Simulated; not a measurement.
Entries from a set of simulations; values are calculated unless marked as measured.

```xyz
2
Lattice="0.000 3.270 3.270 3.270 0.000 3.270 3.270 3.270 0.000" Properties=species:S:1:pos:R:3 pbc="T T T" subject="The energy per atom of RbCl (Fm-3m)" method="plane-wave PAW DFT, PBEsol; relaxation of a reference phase for chemical potentials; PAW set soft_1" program="unnamed code" settings="cutoff 420 eV, 7×7×7 k-mesh, smearing width 0.01 eV, PAW set soft 1" cost="1 run, 1.7 s in all on 4 threads of Arm Neoverse V1, shared host (the runs of this entry)" formation_energy_from_rb_bcc_and_cl_cl2_molecule="-1.991 eV/atom" volume_per_atom_start_and_end="36.22 and 34.97 Å³" cell_vectors_at_the_end_lengths="4.625, 4.625, 4.625 Å"
Rb    0.000    0.000    0.000
Cl    3.270    3.270    3.270
```

[Logs are printed without paths, hosts, clocks, repeated set-up lines and the standing remarks that a program may print on its own settings, such as how far it seeks lower states.]

[Hosts, paths, dates, database ids (printed as entryN), source tags and the programs' standing remarks are cut or masked in the printed files.]
